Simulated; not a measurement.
**Computing U for V in VAu4**

Aim: a Hubbard U for V in VAu4 from linear response.

Method: functionals named at each step; plane waves, collinear spin, no spin–orbit coupling.

## Step 1: The starting structure

Symmetry: I4/m, No. 87, tetragonal system. Conventional cell: a = 6.491 Å, b = 6.491 Å, c = 4.030 Å, α = 90.00°, β = 90.00°, γ = 90.00°. Nearest to V lie 12 Au at 2.86 to 2.90 Å. Nearest to Au lie 9 Au at 2.83 to 2.98 Å and 3 V at 2.86 to 2.90 Å. Farther neighbours are not listed.

The cell comes from a database of computed structures, and need not be the one that the compound takes in experiment.

## Step 2: The reference order

The response depends on the magnetic state, so a state is chosen first.

2 starts were run under PBE; the lowest per atom is taken, and its run is shown. Energies are taken at zero occupation width.

input.yaml

```yaml
crystal:
  lattice:
    - [-6.49105035, 6.49105035, 4.03005604]
    - [0.0, 0.0, 4.03005604]
    - [0.0, 6.49105035, 0.0]
  atoms:
    - { symbol: V, position: [0.0, 0.0, 0.0], spin: 1.5 }
    - { symbol: V, position: [0.5, 0.0, 0.0], spin: -1.5 }
    - { symbol: Au, position: [0.79525645, 0.20474355, 0.80815997] }
    - { symbol: Au, position: [0.29525645, 0.20474355, 0.80815997] }
    - { symbol: Au, position: [0.70474355, 0.79525645, 0.19184003] }
    - { symbol: Au, position: [0.20474355, 0.79525645, 0.19184003] }
    - { symbol: Au, position: [0.60341642, 0.39658358, 0.60132713] }
    - { symbol: Au, position: [0.10341642, 0.39658358, 0.60132713] }
    - { symbol: Au, position: [0.89658358, 0.60341642, 0.39867287] }
    - { symbol: Au, position: [0.39658358, 0.60341642, 0.39867287] }
magnetization:
  spin_polarized: true
kpoints:
  mp_grid: { grid: [6, 12, 12] }
hamiltonian:
  xc: pbe
scf:
  occupations: { method: fermi_dirac, width: 0.09 }
output:
  eigenvalues: true
  write_density: true
  write_potential: true
  elf: true
  volumetric_format: npy
```

Started as:

```bash
> dft run input.yaml --threads 2 --pin off --max-ram 5120MiB --backend cpu --events-out ev --progress --plain --runs-dir out
```

Numbers of over 12 decimals in the logs are rounded to 6 here.

The program printed:

```text
Engine: dft, aarch64-unknown-linux-gnu
Pseudopotentials: kind: paw
Pseudopotential: V, paw, valence charge 13, recommended cutoff 420 eV (normal), V.paw
Pseudopotential: Au, paw, valence charge 19, recommended cutoff 420 eV (normal), Au.paw
Functional definition: PBE
  parameter kappa = 0.804
  parameter beta = 0.066725
  exchange = pbe_x(kappa = kappa, mu = beta*pi^2/3)
  correlation = pbe_c(beta = beta)
Crystal: 10 atoms, lattice volume = 169.801 Å³
Basis set: ecut = 420 eV, 3313 PW (Γ)
Bands: 109, of which v1, the nominal top of the filled ones, is band 89 counted from 1 (88 counted from 0)
Symmetry: 8 space group operations
Space group: P4/m (ITA 83), of the structure as read, at distance tolerance 5.5e-5 Å
Magnetic group: BNS 83.50 (UNI 710), of the structure as read, at distance tolerance 5.5e-5 Å
k-points: 134 of 864
Non-local potential: V, projectors of the file, l = 0: 3, l = 1: 2, l = 2: 3, l = 3: 1
Non-local potential: Au, projectors of the file, l = 0: 3, l = 1: 2, l = 2: 2, l = 3: 1
PAW form: soft (Blöchl's): semilocal exchange-correlation on the pseudo side does not see the compensation charge
PAW one-centre angular grid: V, 590 points (default); XC on 64 Gauss nodes
PAW one-centre angular grid: Au, 590 points (default); XC on 64 Gauss nodes
Initial density: superposition of atomic densities (chi_scale 0.1, normalization cell, long waves kept (reshape's long-wave potential 0.00 eV rms))
Starting moments: Σ|m| = 3 μB on 2 of 10 sites
Starting magnetic order: antiferromagnet; a translation exchanges its spin sublattices: spin-degenerate at every k-point
[...]
SCF converged after 13 iterations
Magnetization: 0.0000 μB (89.0000 up, 89.0000 down)
Absolute magnetization: 5.2174 μB (∫|ρ↑−ρ↓|, with the PAW one-centre terms)
Spin contamination: 2.0647 ħ² per cell (⟨S²⟩ above its minimum at these occupations)
Per-site moments (μB) at R_I (Å): [(2.142521, 1.180069), (-2.142521, 1.180069), (-0.020974, 1.168678), (0.020974, 1.168678), (0.020974, 1.168678), (-0.020974, 1.168678), (-0.020974, 1.168678), (0.020974, 1.168678), (0.020974, 1.168678), (-0.020974, 1.168678)]
Free energy (F): -111019.769722 eV
Harris-Foulkes:  -111019.769722 eV  (|F-HF|=3.61e-9)
Internal energy: -111019.556069 eV  (E = F + TS)
E sigma→0 (E₀):  -111019.662895 eV
Entropy (-TS):   -0.213653 eV (-21.365 meV/atom)
Fermi energy:    19.469174 eV
--- Per-component energies (eV) ---
  E_band       = -2115.048551
  E_kinetic    = 5501.905819
  E_local      = -16083.340761  (includes V_loc(G=0)·N_el)
  E_nonlocal   = 500.579241
  E_hartree    = 6892.338920
  E_xc         = -2085.023061
  E_vxc        = -2532.725086  (∫ρ·V_xc dr)
  E_paw        = -79877.896268  (= ΣΔE_a)
  E_vpaw       = -3286.159634  (= ΣTr[D̂ρ^β])
  E_aug_tail   = 0.012335  (compensation charges beyond the density's cutoff)
  E_ewald      = -25868.132294
  E_smearing   = -0.213653  (= −TS)
  E_closure    = -0.000000  (closes the sum)
  Σ components = -111019.769722   (vs F -111019.769722, Δ=0.00e0)
--- Band table (eV; the first three rows and the last of 268) ---
  k-point 0 ↑: bands = [... 85 lower, 17.5255, 18.9732, 19.2482, 19.5709, 19.5709, 20.3945, 20.6839, 20.8769, ... 16 higher]
  k-point 1 ↑: bands = [... 85 lower, 17.9085, 18.9502, 19.2447, 19.5040, 19.5648, 20.2983, 20.6296, 20.6828, ... 16 higher]
  k-point 2 ↑: bands = [... 85 lower, 18.3953, 18.8959, 19.2326, 19.4084, 19.5459, 20.0641, 20.5593, 20.7349, ... 16 higher]
  k-point 133 ↓: bands = [... 85 lower, 17.4370, 17.7394, 18.0203, 19.3966, 19.6212, 19.6614, 19.7295, 19.7295, ... 16 higher]
```

Elapsed: 2.8 min, on 2 threads of Arm Neoverse V2, shared host; peak memory 2.6 GiB; 5.5 min of CPU time.

In the SCF lines HF is the Harris–Foulkes energy and dr2 the Hartree energy of the density residual, in eV; the loop may stop once dr2 is under the threshold and the program's other checks hold. Hψ counts applications of the Hamiltonian.

```
                         start  atoms        final state  energy (meV an atom)
                    parallel +      5      ferromagnetic                  16.9
compensated q=(1/2,1/2,1/2) +−     10  antiferromagnetic                   0.0
```

Spin moment in the sphere by atom:

| atom | spin moment in the sphere (μB) |
| --- | --- |
| V1 | 2.14 |
| V2 | -2.14 |
| Au3 | -0.02 |
| Au4 | 0.02 |
| Au5 | 0.02 |
| Au6 | -0.02 |
| Au7 | -0.02 |
| Au8 | 0.02 |
| Au9 | 0.02 |
| Au10 | -0.02 |

Spin density of the compensated q=(1/2,1/2,1/2) +− start:

Spin density in the ac plane at fractional y = 0.000, with atoms of V within 0.2 Å of it.

Values in e/Å³, 10 rows by 16 columns, each cell a mean:
```
 1.4  0.5  0.1  0.0  0.0  0.0  0.0 -0.5 -1.4 -0.5 -0.1  0.0  0.0  0.0  0.0  0.5
 0.2  0.2  0.1  0.0  0.0  0.0  0.0  0.0 -0.2 -0.2 -0.1  0.0  0.0  0.0  0.0  0.0
 0.0  0.0  0.0  0.0  0.0  0.0  0.0  0.0  0.0  0.0  0.0  0.0  0.0  0.0  0.0  0.0
 0.0  0.0  0.0  0.0  0.0  0.0  0.0  0.0  0.0  0.0  0.0  0.0  0.0  0.0  0.0  0.0
 0.0  0.0  0.0  0.0  0.0  0.0  0.0  0.0  0.0  0.0  0.0  0.0  0.0  0.0  0.0  0.0
 0.0  0.0  0.0  0.0  0.0  0.0  0.0  0.0  0.0  0.0  0.0  0.0  0.0  0.0  0.0  0.0
 0.0  0.0  0.0  0.0  0.0  0.0  0.0  0.0  0.0  0.0  0.0  0.0  0.0  0.0  0.0  0.0
 0.0  0.0  0.0  0.0  0.0  0.0 -0.1 -0.1  0.0  0.0  0.0  0.0  0.0  0.0  0.1  0.1
 0.2  0.0  0.0  0.0  0.0  0.0 -0.2 -0.5 -0.2  0.0  0.0  0.0  0.0  0.0  0.2  0.5
 1.4  0.1  0.0  0.0  0.0  0.0 -0.2 -1.4 -1.3 -0.2  0.0  0.0  0.0  0.0  0.2  1.4
```
Columns run along a (10.0 Å), rows up along c (6.5 Å). Atoms in or near the plane, at fractional coordinates: V at (0.00, 0.00), V at (0.50, 0.00).

## Step 3: PBE

A run without U, to see what the plain functional makes of this start.

input.yaml: that of step 2 with these lines changed.

```diff
@@ -6,4 +6,4 @@
   atoms:
-    - { symbol: V, position: [0.0, 0.0, 0.0], spin: 1.5 }
-    - { symbol: V, position: [0.5, 0.0, 0.0], spin: -1.5 }
+    - { symbol: V, position: [0.0, 0.0, 0.0], spin: 2.4 }
+    - { symbol: V, position: [0.5, 0.0, 0.0], spin: -2.4 }
     - { symbol: Au, position: [0.79525645, 0.20474355, 0.80815997] }
@@ -19,3 +19,3 @@
 kpoints:
-  mp_grid: { grid: [6, 12, 12] }
+  mp_grid: { grid: [7, 14, 14] }
 hamiltonian:
@@ -23,8 +23,4 @@
 scf:
-  occupations: { method: fermi_dirac, width: 0.09 }
+  occupations: { method: fermi_dirac, width: 0.1 }
 output:
   eigenvalues: true
-  write_density: true
-  write_potential: true
-  elf: true
-  volumetric_format: npy
```

The program printed:

```text
[...]
Crystal: 10 atoms, lattice volume = 169.801 Å³
Basis set: ecut = 420 eV, 3313 PW (Γ)
Bands: 110, of which v1, the nominal top of the filled ones, is band 89 counted from 1 (88 counted from 0)
Symmetry: 8 space group operations
[...]
k-points: 204 of 1372
[...]
Starting moments: Σ|m| = 4.8 μB on 2 of 10 sites
[...]
SCF iter   1: F=—  HF=-111029.243610 eV  |F-HF|=—  |Δ(HF+E_count)|=         —  Δρ=9.12e-2 (↑9.12e-2 ↓9.12e-2)  dr2=8.95e1  dr2_m=1.39e0  M=0.000 μB ∫|m|=6.753 μB  β_m=0.30  ethr=3.10e-3  ⟨swp⟩=4.1  Hψ=65747  notcnv=0  defer=527
[...]
SCF iter  13: F=-111019.794594 eV  HF=-111019.794594 eV  |F-HF|=5.82e-10  |Δ(HF+E_count)|=   1.63e-9  Δρ=3.49e-7 (↑3.49e-7 ↓3.49e-7)  dr2=7.32e-10  dr2_m=5.34e-11  M=0.000 μB ∫|m|=5.178 μB  ethr=1.91e-11  ⟨swp⟩=7.9  Hψ=69766  notcnv=0
SCF 1 converged in 13 iterations: F = -111019.794594 eV  dr2 = 7.32e-10
[...]
SCF converged after 13 iterations
Magnetization: 0.0000 μB (89.0000 up, 89.0000 down)
Absolute magnetization: 5.2070 μB (∫|ρ↑−ρ↓|, with the PAW one-centre terms)
[...]
Per-site moments (μB) at R_I (Å): [(2.139093, 1.180069), (-2.139093, 1.180069), (-0.020968, 1.168678), (0.020968, 1.168678), (0.020968, 1.168678), (-0.020968, 1.168678), (-0.020968, 1.168678), (0.020968, 1.168678), (0.020968, 1.168678), (-0.020968, 1.168678)]
Free energy (F): -111019.794594 eV
[...]
Internal energy: -111019.536727 eV  (E = F + TS)
E sigma→0 (E₀):  -111019.665661 eV
Entropy (-TS):   -0.257867 eV (-25.787 meV/atom)
Fermi energy:    19.469078 eV
[...]
--- Band table (eV; the first three rows and the last of 408) ---
  k-point 0 ↑: bands = [... 85 lower, 17.5257, 18.9742, 19.2470, 19.5689, 19.5689, 20.3925, 20.6840, 20.8743, ... 17 higher]
  k-point 1 ↑: bands = [... 85 lower, 17.8365, 18.9572, 19.2443, 19.5171, 19.5645, 20.3270, 20.6613, 20.6802, ... 17 higher]
  k-point 2 ↑: bands = [... 85 lower, 18.2667, 18.9103, 19.2349, 19.4290, 19.5507, 20.1157, 20.5604, 20.7137, ... 17 higher]
  k-point 203 ↓: bands = [... 85 lower, 18.0880, 18.9874, 19.2184, 19.3395, 19.6133, 20.0586, 20.4045, 20.5108, ... 17 higher]
```

The job ended after 3.5 min (2 threads; peak memory 3.4 GiB).

This step gave:

```
magnetization  : 0 μB
final state    : antiferromagnetic
largest moment : 2.139 μB
```

## Step 4: PBE, one cell

The cheapest recipe shifts the site in the one cell.

input.yaml: that of step 3 with these lines changed.

```diff
@@ -19,5 +19,6 @@
 kpoints:
-  mp_grid: { grid: [7, 14, 14] }
+  mp_grid: { grid: [5, 10, 10] }
 hamiltonian:
   xc: pbe
+  hubbard: { sites: [{ species: V, l: d, u_eff: linear-response }] }
 scf:
```

The program printed:

```text
V: projections on atomic orbitals take those of the free atom [Ne] 3s2 3p6 3d3 4s2, of charge +0.00 (hamiltonian.pseudopotentials.projection_atoms); the dataset's partial waves leave at most 5.8e-7 of an orbital's norm unspanned inside its sphere
Au: projections on atomic orbitals take those of the free atom [Kr 4d10 4f14] 5s2 5p6 5d10 6s1, of charge +0.00 (hamiltonian.pseudopotentials.projection_atoms); the dataset's partial waves leave at most 9.9e-5 of an orbital's norm unspanned inside its sphere
[...]
davidson cushion auto → off  (block headroom 21 ≥ Hubbard manifold empty extent 7; pin scf.eigensolver.cushion to override)
LR-U cycle 1: input U_eff = [0.000, 0.000] eV
Crystal: 10 atoms, lattice volume = 169.801 Å³
Basis set: ecut = 420 eV, 3313 PW (Γ)
Bands: 110, of which v1, the nominal top of the filled ones, is band 89 counted from 1 (88 counted from 0)
Symmetry: 8 space group operations
[...]
k-points: 81 of 500
[...]
Starting moments: Σ|m| = 4.8 μB on 2 of 10 sites
[...]
SCF iter   1: F=—  HF=-111058.581991 eV  |F-HF|=—  |Δ(HF+E_count)|=         —  Δρ=2.39e-1 (↑2.39e-1 ↓2.39e-1)  dr2=6.54e2  dr2_m=4.54e0  M=0.000 μB ∫|m|=1.718 μB  β_m=0.30  ethr=1.00e-1  ⟨swp⟩=5.3  Hψ=24954  notcnv=0
[...]
SCF iter   6: F=—  HF=-111019.739057 eV  |F-HF|=—  |Δ(HF+E_count)|=   1.60e-1  Δρ=1.25e-2 (↑1.25e-2 ↓1.25e-2)  dr2=8.47e-1  dr2_m=1.16e-1  M=0.000 μB ∫|m|=4.507 μB  β_m=0.30  ethr=2.46e-4  ⟨swp⟩=4.1  Hψ=23530  notcnv=0  defer=18
[...]
spin-set hold released at iteration 6 (site moments contracting): the magnetisation degrees of freedom join the quasi-Newton model from the next iteration; the mixer history was flushed
SCF iter   7: F=—  HF=-111019.719128 eV  |F-HF|=—  |Δ(HF+E_count)|=   1.99e-2  Δρ=4.13e-3 (↑4.13e-3 ↓4.13e-3)  dr2=6.11e-2  dr2_m=8.86e-3  M=0.000 μB ∫|m|=4.877 μB  β_m=0.31  ethr=2.46e-4  ⟨swp⟩=3.1  Hψ=19076  notcnv=0  defer=2
[...]
SCF iter  19: F=-111019.794846 eV  HF=-111019.794846 eV  |F-HF|=2.91e-11  |Δ(HF+E_count)|=  1.46e-11  Δρ=3.43e-8 (↑3.43e-8 ↓3.43e-8)  dr2=6.20e-12  dr2_m=5.59e-13  M=0.000 μB ∫|m|=5.171 μB  ethr=3.89e-12 (applied; sched 1.00e-12)  ⟨swp⟩=2.0  Hψ=16357  notcnv=0
SCF 1 converged in 19 iterations: F = -111019.794846 eV  dr2 = 6.20e-12
[...]
Starting moments: Σ|m| = 4.8 μB on 2 of 10 sites; this step starts from the density that it was given
[...]
the translation (0.5, 0, 0) carries every atom to within crystal.symmetry.tolerance of an atom of its element with the starting moment reversed, but both spin channels are solved: the Hamiltonian holds a term that the translation does not carry onto itself
[...]
SCF 2 converged in 12 iterations: F = -111019.745981 eV  dr2 = 3.45e-12
[...]
SCF 3 converged in 12 iterations: F = -111019.843739 eV  dr2 = 9.61e-12
[...]
LR-U cycle 1: largest |computed − input| of the U and V asked for = 4.8227 eV
LR-U result after 1 cycle(s), on one cell, whose images are shifted too, at d_alpha = 0.0125 eV:
  orbit [0]: n₀ = 3.9103, χ₀ = -1.9742 eV⁻¹, χ = -0.1867 eV⁻¹, U = 4.823 eV, projected Ū = 4.823 eV over the magnetic orbit of site 0 (written back: yes)
[...]
Signs of the perturbation — the screened responses to the two lie 0.06 % off their mean on orbit [0]
[...]
spin-set hold released at iteration 18 (site moments' squared step at or under half its running peak, from the soft ceiling on): the magnetisation degrees of freedom join the quasi-Newton model from the next iteration; the mixer history was flushed
[...]
SCF 4 converged in 27 iterations: F = -111013.950579 eV  dr2 = 6.49e-8
[...]
Symmetry: 2 space group operations
k-points: 252 of 500
[...]
SCF 5 converged in 4 iterations: F = -111013.950579 eV  dr2 = 1.67e-8
[...]
SCF converged after 27 iterations
Magnetization: 0.0000 μB (89.0000 up, 89.0000 down)
Absolute magnetization: 6.2484 μB (∫|ρ↑−ρ↓|, with the PAW one-centre terms)
[...]
Per-site moments (μB) at R_I (Å): [(2.656512, 1.180069), (-2.656512, 1.180069), (-0.011202, 1.168678), (0.011202, 1.168678), (0.011202, 1.168678), (-0.011202, 1.168678), (-0.011202, 1.168678), (0.011202, 1.168678), (0.011202, 1.168678), (-0.011202, 1.168678)]
Free energy (F): -111013.950579 eV
[...]
Internal energy: -111013.835266 eV  (E = F + TS)
E sigma→0 (E₀):  -111013.892923 eV
Entropy (-TS):   -0.115313 eV (-11.531 meV/atom)
Fermi energy:    19.514090 eV
[...]
--- Band table (eV; the first three rows and the last of 162) ---
  k-point 0 ↑: bands = [... 85 lower, 17.6319, 17.6319, 17.6721, 20.2416, 20.6805, 20.8189, 20.8189, 21.2163, ... 17 higher]
  k-point 1 ↑: bands = [... 85 lower, 17.4465, 17.7863, 18.3731, 19.7563, 20.5423, 20.8064, 20.9738, 21.1833, ... 17 higher]
  k-point 2 ↑: bands = [... 85 lower, 17.3703, 18.1301, 18.6766, 19.5564, 20.5127, 20.7681, 20.8920, 21.3077, ... 17 higher]
  k-point 80 ↓: bands = [... 85 lower, 17.5621, 18.0959, 18.3852, 19.2539, 20.1810, 20.8219, 21.2873, 21.6098, ... 17 higher]
Occupation matrices written to <dir>
```

Elapsed: 12 min, on 2 threads; peak memory 4.8 GiB; 24 min of CPU time.

Bare and screened response, and U:

| site | electrons | χ₀ (1/eV) | χ (1/eV) | U (eV) |
| --- | --- | --- | --- | --- |
| V1 | 3.910 | -1.974 | -0.1867 | 4.82 |
| V2 | 3.910 | -1.974 | -0.1867 | 4.82 |

For V1 the on-site elements alone give 1/χ₀ − 1/χ = 4.85 eV, the inverses of the full matrices 4.58 eV, and the program reports 4.82 eV, after an interpolation towards a dense mesh that it makes on unshifted meshes and on single cells of several shells. The state, moments and gap printed next belong to the closing SCF at this U.

Numbers from this step:

```
magnetization  : 0 μB
final state    : antiferromagnetic
largest moment : 2.657 μB
```

U on V is 4.82 eV. All images of the site are shifted together here, so the value is not converged.

The run warns that the state on which the response was measured is in doubt.

(Part 1 of 2 ends here.)

[Logs and program files are shortened in this print: banners, set-up blocks, solver, clock and traceback lines can be left out without a mark of their own.]

[Logs are printed without paths, hosts, clocks, repeated set-up lines and the standing remarks that a program may print on its own settings, such as how far it seeks lower states.]

[Hosts, paths, dates, database ids (printed as entryN), source tags and the programs' standing remarks are cut or masked in the printed files.]

[Where a cell is said to come from a database of computed structures, the database is the Materials Project.]
